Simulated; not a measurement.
# How settings change the result for Pmn2_1 (COD entry) Cu3AsS4, displaced supercell (64 atoms), part 2 of 3

Aim: see how far forces, energy and pressure of Pmn2_1 (COD entry) Cu3AsS4, displaced supercell (64 atoms) move when the settings change, and what each change costs. A setting counts as converged where the r.m.s. difference of forces stays under 1 % of the r.m.s. force.

Kohn-Sham DFT, PBE, PAW (set soft_2), plane waves.

The cell: 24 Cu, 8 As and 32 S. The main run has no spin polarisation.

So far. Step 3 (Cutoff 500 eV): Forces differ from the reference by 0.41 meV/Å r.m.s., 0.055 % of their size, well within a tolerance of 1 %; the energy by -1.4 meV/atom. Step 4 (Own harder PAW set (700 eV)): Forces differ from the reference by 1.7 meV/Å r.m.s., 0.23 % of their size. It took 56 s and 11 cycles; the reference's time can't be set against it, since the two runs asked for unlike analyses.

The database entry behind the starting cell is an old determination (1934), so it need not match the best structure at ambient conditions.

**5. Support functions high**

The cell is solved in localised support functions. The level high gives here a grid of 48×72×72 points and a radius of 4.77 Å.

This step: Kohn-Sham DFT, PBE, PAW (set soft_2), localised support functions (high).

input.yaml reads:

```yaml
crystal:
  lattice:
    - [7.43, 0.0, 0.0]
    - [0.0, 12.92, 0.0]
    - [0.0, 0.0, 12.36]
  atoms:
    [... the 64 atom lines of step 2 ...]
kpoints:
  mp_grid: { grid: [2, 1, 1] }
hamiltonian:
  xc: pbe
scf:
  occupations: { method: gaussian, width: 0.05 }
  eigensolver: { kind: { support_functions: { accuracy: high } } }
  max_iter: 150
output:
  forces: true
  stress: true
```

Command:

```
> dft run input.yaml --threads 4 --pin off --max-ram 15872MiB --backend cpu --events-out ev --progress --plain --runs-dir out
```

Numbers of over 12 decimals in the logs are rounded to 6 here.

Log:

```text
Warning: scf.eigensolver.kind.support_functions: disabling space-group detection — the functions' gradient is summed over unrotated k-points, so no spatial operation reduces the k-mesh or symmetrises the density; time reversal is kept, so that k and −k are solved as one point where they differ and the mesh holds both, and exact exchange and, on two spinor components, a DFT+U term hold to it where the run has them: [...]
settings of this run that can trade accuracy for cost: scf.eigensolver.kind.support_functions [...]
[...]
Crystal: 64 atoms, lattice volume = 1186.506 Å³
Basis set: ecut = 420 eV, 23195 PW (Γ), exchange–correlation on 120×180×180 points (8 copies of the dense FFT grid, shifted against one another)
Bands: 461, of which v1, the nominal top of the filled ones, is band 384 counted from 1 (383 counted from 0)
Symmetry: 1 space group operations
k-points: 2
[...]
Eigensolver: Support functions (high, 48×72×72 points, laid for a spacing of at most 0.192795 Å, radius 4.765120 Å, 0 species' potentials softened for the grid, 3 wholly corrected for its errors in the mean over positions, 3 with the egg-box correction, energy correction by stochastic trace)
[...]
SCF iter   1: F=—  HF=-226706.798977 eV  |F-HF|=—  |Δ(HF+E_count)|=         —  Δρ=4.60e-2  dr2=4.71e1  ethr=1.00e-1
[...]
SCF iter  19: F=—  HF=-226728.490437 eV  |F-HF|=—  |Δ(HF+E_count)|=   3.53e-4  Δρ=6.85e-7  dr2=4.52e-9  ethr=6.00e-12  κ⁻¹=1.6e-7(r=7)
SCF iter  20: F=-226728.490565 eV  HF=-226728.490565 eV  |F-HF|=1.28e-9  |Δ(HF+E_count)|=   1.28e-4  Δρ=4.65e-7  dr2=2.37e-9  ethr=1.00e-12
SCF 1 converged in 20 iterations: F = -226728.494473 eV  dr2 = 2.37e-9
[...]
SCF converged after 20 iterations
Stability not checked: this state was not tested for a lower state beside it, because the mixer in use, unlike msr1, does not test its closes by its own steps (another_mixer; see scf.mixing.algorithm and scf.lower_state_search)
Free energy (F): -226728.494473 eV
[...]
Internal energy: -226728.490428 eV  (E = F + TS)
E sigma→0 (E₀):  -226728.492451 eV
Entropy (-TS):   -0.004046 eV (-0.063 meV/atom)
Fermi energy:    8.745990 eV
[...]
Σ components = -226728.494473   (vs F -226728.494473, Δ=0.00e0)
--- Forces (eV/Å), atoms counted from 1 ---
  atom   1  Cu    -0.06981379     0.16158236    -0.02666716
  atom   2  Cu     0.22485511     0.30232165     0.13904070
  atom   3  Cu    -0.12830552    -0.46525968    -0.15462156
  atom   4  Cu     0.22277355     0.49509323     0.01967325
[...]
atom  64  S     -1.52265971     0.75833607    -0.75727716
  max |Σ_I F_I| component: 1.61e-3 eV/Å
--- Stress (GPa, compression-positive) ---
        1.955320      -0.380141       0.094926
       -0.380141       2.654385      -0.557250
        0.094926      -0.557250       2.218419
  P = ⅓ Tr σ = 2.2760 GPa (22.760 kbar)
--- Band table (eV) ---
[...]
guard bands above this table: 66 of the run's 461 bands (output.publish_guard_bands: true publishes all)
[...]
```

Elapsed: 4.3 min, on 4 threads of Intel Xeon 6975P-C (Granite Rapids), shared host; peak memory 5 GiB.

The program notes that the band table was not solved further than the SCF left it, the correction for the support functions is uncertain and it switched symmetry off.

Keys that differ from the reference: support_functions.accuracy = "high" and scf.max_iter = 150.

Forces differ from the reference by 0.49 meV/Å r.m.s., 0.066 % of their size, well within a tolerance of 1 %; the energy by -1.9 meV/atom. It took 4.3 min and 20 cycles; the reference's time can't be set against it, since the two runs asked for unlike analyses.

**6. Functional PBEsol**

PBEsol restores the gradient expansion of exchange for slowly varying densities and usually gives shorter bonds in solids than PBE.

This step: Kohn-Sham DFT, PBEsol, PAW (set soft_2), plane waves.

input.yaml, the sections that differ from step 5:

```yaml
hamiltonian:
  xc: pbesol
scf:
  occupations: { method: gaussian, width: 0.05 }
output:
  forces: true
  stress: true
  populations: true
  dos:
    method: { smearing: { sigma: 0.1 } }
    de: 0.1
    projected: { site_lists: { As: [As], Cu: [Cu], S: [S] } }
  eigenvalues: true
# crystal, kpoints: as in step 5
```

Log:

```text
[...]
Crystal: 64 atoms, lattice volume = 1186.506 Å³
Basis set: ecut = 420 eV, 23195 PW (Γ), exchange–correlation on 100×180×180 points (8 copies of the dense FFT grid, shifted against one another)
Bands: 461, of which v1, the nominal top of the filled ones, is band 384 counted from 1 (383 counted from 0)
Symmetry: 1 space group operations
[...]
k-points: 2
[...]
SCF iter   1: F=—  HF=-224961.879359 eV  |F-HF|=—  |Δ(HF+E_count)|=         —  Δρ=1.01e-2  dr2=8.35e-1  ethr=1.77e-3  ⟨swp⟩=6.0  Hψ=3529  notcnv=0  defer=13
[...]
SCF iter  13: F=—  HF=-224961.692490 eV  |F-HF|=—  |Δ(HF+E_count)|=   8.48e-8  Δρ=5.61e-6  dr2=2.95e-7  ethr=7.00e-11  ⟨swp⟩=2.0  Hψ=1544  notcnv=0  defer=138
SCF iter  14: F=-224961.692490 eV  HF=-224961.692490 eV  |F-HF|=3.43e-8  |Δ(HF+E_count)|=   7.07e-9  Δρ=3.19e-6  dr2=9.64e-8  ethr=1.30e-11  ⟨swp⟩=9.0  Hψ=4157  notcnv=0
SCF 1 converged in 14 iterations: F = -224961.692490 eV  dr2 = 9.64e-8
[...]
SCF converged after 14 iterations
Free energy (F): -224961.692490 eV
[...]
Internal energy: -224961.684520 eV  (E = F + TS)
E sigma→0 (E₀):  -224961.688505 eV
Entropy (-TS):   -0.007970 eV (-0.125 meV/atom)
Fermi energy:    8.599977 eV
[...]
Σ components = -224961.692490   (vs F -224961.692490, Δ=0.00e0)
--- Forces (eV/Å), atoms counted from 1 ---
  atom   1  Cu    -0.06140071     0.11366687    -0.02518971
  atom   2  Cu     0.19934757     0.30587191     0.10846478
  atom   3  Cu    -0.15252813    -0.43928221    -0.13951829
  atom   4  Cu     0.20039759     0.47058900     0.03670056
[...]
atom  64  S     -1.55491839     0.79602385    -0.75409027
  max |Σ_I F_I| component: 9.62e-6 eV/Å
--- Stress (GPa, compression-positive) ---
       -1.989252      -0.354440       0.092793
       -0.354440      -1.496254      -0.559960
        0.092793      -0.559960      -1.867798
  P = ⅓ Tr σ = -1.7844 GPa (-17.844 kbar)
--- Band table (eV) ---
[...]
--- Löwdin populations: 64 sites ---
  site symbol       q [e]
     0     Cu     18.3827
     1     Cu     18.4001
     2     Cu     18.3822
[...]
63      S      6.4189
  spilling = 0.007864 (of n_electrons = 768.000000)
```

Run time: 27 s. Hardware: 4 threads; peak memory 4.8 GiB; 1.7 min of CPU time.

Forces differ from the reference by 35 meV/Å r.m.s., 4.6 % of their size; the pressure by -4.1 GPa.

**7. Other settings**

Changed here: accuracy = "medium", hamiltonian.hubbard.double_counting = "fll", hamiltonian.hubbard.sites = [{"species": "Cu", "l": "d", "u_eff": 1.0}] and scf.occupations.width = 0.01.

This step: Kohn-Sham DFT, PBE+U, PAW (set soft_2), plane waves.

input.yaml, the sections that differ from step 6:

```yaml
hamiltonian:
  xc: pbe
  hubbard: { sites: [{ species: Cu, l: d, u_eff: 1.0 }], double_counting: fll }
scf:
  occupations: { method: gaussian, width: 0.01 }
output:
  forces: true
  stress: true
  populations: true
  dos:
    method: { smearing: { sigma: 0.08 } }
    de: 0.1
    projected: { site_lists: { As: [As], Cu: [Cu], S: [S] } }
  eigenvalues: true
accuracy: medium
# crystal, kpoints: as in step 6
```

Log:

```text
Cu: projections on atomic orbitals take those of the free atom [Ne] 3s2 3p6 3d10 4s1, of charge +0.00 (hamiltonian.pseudopotentials.projection_atoms); the dataset's partial waves leave at most 2.0e-6 of an orbital's norm unspanned inside its sphere
As: projections on atomic orbitals take those of the free atom [Ar] 3d10 4s2 4p3, of charge +0.00 (hamiltonian.pseudopotentials.projection_atoms); the dataset's partial waves leave at most 1.7e-6 of an orbital's norm unspanned inside its sphere
S: projections on atomic orbitals take those of the free atom [Ne] 3s2 3p4, of charge +0.00 (hamiltonian.pseudopotentials.projection_atoms); the dataset's partial waves leave at most 1.6e-7 of an orbital's norm unspanned inside its sphere
[...]
Crystal: 64 atoms, lattice volume = 1186.506 Å³
Basis set: ecut = 420 eV, 23195 PW (Γ), exchange–correlation on 100×180×180 points (8 copies of the dense FFT grid, shifted against one another)
Bands: 461, of which v1, the nominal top of the filled ones, is band 384 counted from 1 (383 counted from 0)
Symmetry: 1 space group operations
[...]
k-points: 2
[...]
SCF iter   1: F=—  HF=-226732.028526 eV  |F-HF|=—  |Δ(HF+E_count)|=         —  Δρ=3.82e-2  dr2=3.01e1  ethr=3.10e-3  ⟨swp⟩=7.0  Hψ=3633  notcnv=0  defer=13
[...]
SCF iter  16: F=—  HF=-226725.787679 eV  |F-HF|=—  |Δ(HF+E_count)|=   1.85e-7  Δρ=3.42e-6  dr2=1.41e-7  ethr=2.02e-10  ⟨swp⟩=2.0  Hψ=1552  notcnv=0  defer=138
SCF iter  17: F=-226725.787679 eV  HF=-226725.787679 eV  |F-HF|=4.07e-8  |Δ(HF+E_count)|=   4.99e-8  Δρ=2.82e-6  dr2=7.66e-8  ethr=1.30e-11  ⟨swp⟩=10.0  Hψ=4253  notcnv=0
SCF 1 converged in 17 iterations: F = -226725.787679 eV  dr2 = 7.66e-8
[...]
SCF converged after 17 iterations
Free energy (F): -226725.787679 eV
[...]
Internal energy: -226725.787679 eV  (E = F + TS)
E sigma→0 (E₀):  -226725.787679 eV
Fermi energy:    8.657264 eV
[...]
Σ components = -226725.787679   (vs F -226725.787679, Δ=0.00e0)
--- Forces (eV/Å), atoms counted from 1 ---
  atom   1  Cu    -0.07854341     0.16385619    -0.03385346
  atom   2  Cu     0.23408982     0.32269148     0.14835671
  atom   3  Cu    -0.13684214    -0.48284811    -0.16602683
  atom   4  Cu     0.23822763     0.51964582     0.02039625
[...]
atom  64  S     -1.39757278     0.70384936    -0.72893648
  max |Σ_I F_I| component: 2.54e-5 eV/Å
--- Stress (GPa, compression-positive) ---
        1.949974      -0.390617       0.095915
       -0.390617       2.796046      -0.535568
        0.095915      -0.535568       2.252422
  P = ⅓ Tr σ = 2.3328 GPa (23.328 kbar)
--- Band table (eV) ---
[...]
Occupation matrices written to <dir>
--- Löwdin populations: 64 sites ---
  site symbol       q [e]
     0     Cu     18.3888
     1     Cu     18.4076
     2     Cu     18.3900
[...]
63      S      6.4305
  spilling = 0.007473 (of n_electrons = 768.000000)
```

Wall time 34 s (4 threads); peak memory 5.3 GiB.

Forces differ from the reference by 60 meV/Å r.m.s., 7.9 % of their size; the pressure by +0.052 GPa. It took 34 s and 17 cycles; the reference's time can't be set against it, since the two runs asked for unlike analyses.

**8. All settings compared**

Each row is set against the plane-wave reference (Kohn-Sham DFT, PBE, PAW (set soft_2), plane waves; r.m.s. force component 0.752 eV/Å). Energies are set beside the reference only for runs with its functional, potentials and electron count. The program adds a Pulay correction for the finite basis to its stress, so pressure follows the cutoff otherwise than in a code without one. Times are for 4 threads of Intel Xeon 6975P-C (Granite Rapids), shared host. The reference's time includes the DOS and grids, which some other runs skip.

| run | Δ force, r.m.s. (meV/Å) | share of r.m.s. force (%) | Δ energy (meV/atom) | Δ pressure (GPa) | cycles | time | host memory (GiB) |
| --- | --- | --- | --- | --- | --- | --- | --- |
| reference | - | - | - | - | 10 | 24 s | 4.9 |
| cutoff 500 eV | 0.415 | 0.0552 | -1.35 | -0.0011 | 10 | 29 s | 6.1 |
| own harder PAW set (700 eV) | 1.70 | 0.226 | - | 0.0149 | 11 | 56 s | 11 |
| support functions high | 0.495 | 0.0658 | -1.87 | -0.0049 | 20 | 4.3 min | 5.0 |
| functional PBEsol | 35.0 | 4.65 | - | -4.07 | 14 | 27 s | 4.8 |
| accuracy = "medium", hamiltonian.hubbard.double_counting = "fll", hamiltonian.hubbard.sites = [{"species": "Cu", "l": "d", "u_eff": 1.0}] and scf.occupations.width = 0.01 | 59.7 | 7.94 | - | 0.0519 | 17 | 34 s | 5.3 |

**9. The reference in detail**

With the settings judged, the reference run is read for its physics.

Length of the force by element:

| element | coordination | atoms | mean length of the force (eV/Å) | spread | least | most |
| --- | --- | --- | --- | --- | --- | --- |
| As | all | 8 | 1.68 | 0.963 | 0.829 | 3.98 |
| Cu | all | 24 | 0.401 | 0.199 | 0.122 | 0.936 |
| S | all | 32 | 1.22 | 0.903 | 0.218 | 4.31 |

Löwdin charges by element (they lack the spilled electrons, 0.092 e an atom on average):

| element | coordination | atoms | mean charge (e) | spread | least | most |
| --- | --- | --- | --- | --- | --- | --- |
| As | all | 8 | 0.714 | 0.0281 | 0.683 | 0.770 |
| Cu | all | 24 | 0.626 | 0.0116 | 0.603 | 0.658 |
| S | all | 32 | -0.465 | 0.0263 | -0.516 | -0.423 |

States in the cell by windows of 1 eV, zero at the Fermi level; the larger projections on atomic orbitals stand beside the total:

| from (eV) | to (eV) | total | Cu d | S p | As p | Cu s | S s |
| --- | --- | --- | --- | --- | --- | --- | --- |
| -18 | -17 | 0.0 | 0.0 | 0.0 | 0.0 | 0.0 | 0.0 |
| -17 | -16 | 8.0 | 0.1 | 0.7 | 0.0 | 0.6 | 3.5 |
| -16 | -15 | 8.0 | 0.1 | 0.7 | 0.0 | 0.3 | 3.7 |
| -15 | -14 | 10.7 | 0.2 | 0.1 | 1.5 | 1.1 | 7.9 |
| -14 | -13 | 37.3 | 0.8 | 0.2 | 4.0 | 1.9 | 30.0 |
| -13 | -11 | 0.0 | 0.0 | 0.0 | 0.0 | 0.0 | 0.0 |
| -11 | -10 | 15.9 | 0.4 | 3.7 | 0.0 | 0.8 | 6.0 |
| -10 | -9 | 0.1 | 0.0 | 0.0 | 0.0 | 0.0 | 0.1 |
| -9 | -8 | 0.0 | 0.0 | 0.0 | 0.0 | 0.0 | 0.0 |
| -8 | -7 | 1.1 | 0.0 | 0.6 | 0.2 | 0.1 | 0.0 |
| -7 | -6 | 38.9 | 2.2 | 23.2 | 9.3 | 2.7 | 1.1 |
| -6 | -5 | 32.9 | 3.4 | 22.2 | 2.9 | 3.5 | 0.7 |
| -5 | -4 | 69.8 | 21.2 | 44.3 | 0.9 | 2.1 | 0.5 |
| -4 | -3 | 33.4 | 13.6 | 19.1 | 0.1 | 0.2 | 0.0 |
| -3 | -2 | 113.6 | 106.5 | 3.1 | 1.1 | 0.6 | 0.6 |
| -2 | -1 | 91.2 | 67.8 | 17.0 | 1.5 | 0.6 | 2.2 |
| -1 | 0 | 35.4 | 18.3 | 15.0 | 0.5 | 0.2 | 0.3 |
| 0 | 1 | 13.9 | 1.9 | 7.8 | 0.3 | 0.3 | 0.5 |
| 1 | 2 | 10.1 | 0.5 | 3.1 | 3.2 | 0.8 | 0.7 |
| 2 | 3 | 32.0 | 1.1 | 8.5 | 11.8 | 2.8 | 2.4 |
| 3 | 4 | 12.1 | 0.2 | 3.1 | 3.1 | 1.9 | 0.7 |
| 4 | 5 | 39.5 | 0.4 | 4.9 | 1.2 | 8.9 | 1.1 |

The stored curve holds about 496 of the 768 electrons; the rest, give or take the few that broadening carries across the Fermi level, lie in deeper levels below its range.

The levels nearest the highest filled one (over half full), pooled over k-points and spins:

| level less the highest filled one (eV) | occupation |
| --- | --- |
| -0.321 | 2 |
| -0.240 | 2 |
| -0.176 | 2 |
| -0.141 | 2 |
| -0.0486 | 2.00 |
| 0 | 1.95 |
| 0.139 | 0.049 |
| 0.407 | 0 |
| 0.473 | 0 |
| 0.505 | 0 |
| 0.550 | 0 |
| 0.576 | 0 |

Valence density in the bc plane at fractional x = 0.001, with atoms of Cu and As and S within 0.2 Å of it. It is the smooth field of the valence electrons, not physical close to the nuclei.

Values in e/Å³, 13 rows by 16 columns, each cell a mean:
```
 1  1  0  0  0  0  5  2  1  1  1  0  0  0  5  2
 1  1  0  0  0  0  0  0  1  1  0  0  0  0  0  0
 3 10  0  0  0  0  0  0  2  8  0  0  0  0  0  0
 4 15  0  0  0  0  1  1  3 19  1  0  0  0  1  1
 0  0  0  0  0  0  1  1  0  0  0  0  0  0  1  1
 0  0  0  0  0  0  2  1  0  0  0  0  0  0  2  1
 1  1  0  0  0  0 11  5  1  1  0  0  0  0 13  5
 1  1  0  0  0  0  0  0  1  1  0  0  0  0  1  0
 0  1  0  0  0  0  0  0  0  1  0  0  0  0  0  0
 3 24  1  0  0  0  0  0  3 25  1  0  0  0  0  0
 1  3  0  0  0  0  1  1  1  4  0  0  0  0  1  1
 0  0  0  0  0  0  1  1  0  0  0  0  0  0  1  1
 0  0  0  0  0  0  9  3  0  0  0  0  0  0 10  3
```
Columns run along b (12.9 Å), rows up along c (12.4 Å). Atoms in or near the plane, at fractional coordinates: Cu at (0.08, 0.25), As at (0.42, 0.00), S at (0.42, 0.18), S at (0.07, 0.43), Cu at (0.07, 0.76), As at (0.42, 0.50), S at (0.41, 0.66), S at (0.06, 0.93), Cu at (0.58, 0.25), As at (0.91, 0.00), S at (0.92, 0.18), S at (0.56, 0.44), Cu at (0.58, 0.75), As at (0.92, 0.50) and more.

Electrostatic potential energy in the bc plane at fractional x = 0.001, with atoms of Cu and As and S within 0.2 Å of it. With pseudopotentials it is smooth inside the atoms' cores, unlike the true potential.

Ten even steps from '0' (-33 eV) to '9' (13 eV), each cell a mean:
```
521258999999757865630127999998658865
302128999999876567611215999999875567
621258999999999899852247999999999898
876789999999999999987789999999999999
841258999999999999863358999999999999
500017999999998899710006999999998888
620038999999863357720017999999852147
887789999999721215886679999999711215
999999999999730116999999999999831127
999999999999874368999999999999976578
899999999999855656899999999999855556
777789999999659985766789999998659975
521148999999757865411148999999758865
402117999999876567302038999999875567
732258999999999998742379999999999899
987789999999999999988889999999999999
863358999999999999973358999999999999
710006999999987788720005999999987788
720017999999851137730016999999851126
886679999999721205886578999999821204
999999999999851137999999999999851127
999999999999986678999999999999986678
899999999999865557899999999999755557
887899999998659975786689999998669975
```
Columns run along b (12.9 Å; values clipped at the 3rd and 97th percentile), rows up along c (12.4 Å). Atoms in or near the plane, at fractional coordinates: Cu at (0.08, 0.25), As at (0.42, 0.00), S at (0.42, 0.18), S at (0.07, 0.43), Cu at (0.07, 0.76), As at (0.42, 0.50), S at (0.41, 0.66), S at (0.06, 0.93), Cu at (0.58, 0.25), As at (0.91, 0.00), S at (0.92, 0.18), S at (0.56, 0.44), Cu at (0.58, 0.75), As at (0.92, 0.50) and more.

Mean Löwdin charges: As +0.71, Cu +0.63, S -0.46 e (they miss 0.76 % of the electrons, so they add up to more than the cell's charge).

(Part 2 of 3 ends here.)

[Logs are printed without paths, hosts, clocks, repeated set-up lines and the standing remarks that a program may print on its own settings, such as how far it seeks lower states.]

[Hosts, paths, dates, database ids (printed as entryN), source tags and the programs' standing remarks are cut or masked in the printed files.]
